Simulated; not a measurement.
# Calculated records

```
! title: Phonon-limited resistivity of Cr (Im-3m)
! method: DFT PBE, scalar-relativistic, plane waves, PAW
! program: unnamed code
! settings of one run: cutoff 420 eV, 18×18×18 k-mesh, Methfessel-Paxton occupations, smearing width 0.2 eV, 28×28×28 scattering mesh, 6×6×6 q-mesh
! cost: 8 runs, 17 min in all on 4 threads of Arm Neoverse V2, shared host (the runs of this entry)
! notes: The program’s warnings: eigensolver not converged. No spin polarisation, while the real metal orders magnetically. The Sommerfeld coefficient follows from γ = (π²/3) k_B² N(E_F)(1 + λ) with both spins counted, 2.18 with the factor and 1.58 without (mJ/(mol K²), run with q 6×6×6, k 18×18×18, scattering 28×28×28). In the run quoted no mode is imaginary at the wavevectors of the 6×6×6 mesh; wavevectors off that mesh are interpolated. Only scattering by harmonic phonons counts; impurities, grain boundaries and thermal expansion are left out.
! run: PBE, q 6×6×6, k 18×18×18, scattering 28×28×28
! coupling constant λ: 0.378
! log mean phonon energy ħω_log: 29.1 meV
! states at the Fermi level: 0.335 states/eV/spin/cell
! resistivity at 300 K: 7.52 μΩ cm
! Drude plasma energy: 7.02 eV
! resistivity times mean free path: 6.01 × 10⁻¹⁶ Ω m²
! Hall coefficient at 300 K: 17 × 10⁻¹¹ m³/C
! change between its two finest scattering meshes: λ 0 %
! time of that run: 13 min
CELL_PARAMETERS angstrom
-1.42413 1.42413 1.42413
1.42413 -1.42413 1.42413
1.42413 1.42413 -1.42413
ATOMIC_POSITIONS crystal
Cr 0.00000 0.00000 0.00000
```

[Logs are printed without paths, hosts, clocks, repeated set-up lines and the standing remarks that a program may print on its own settings, such as how far it seeks lower states.]

[Hosts, paths, dates, database ids (printed as entryN), source tags and the programs' standing remarks are cut or masked in the printed files.]
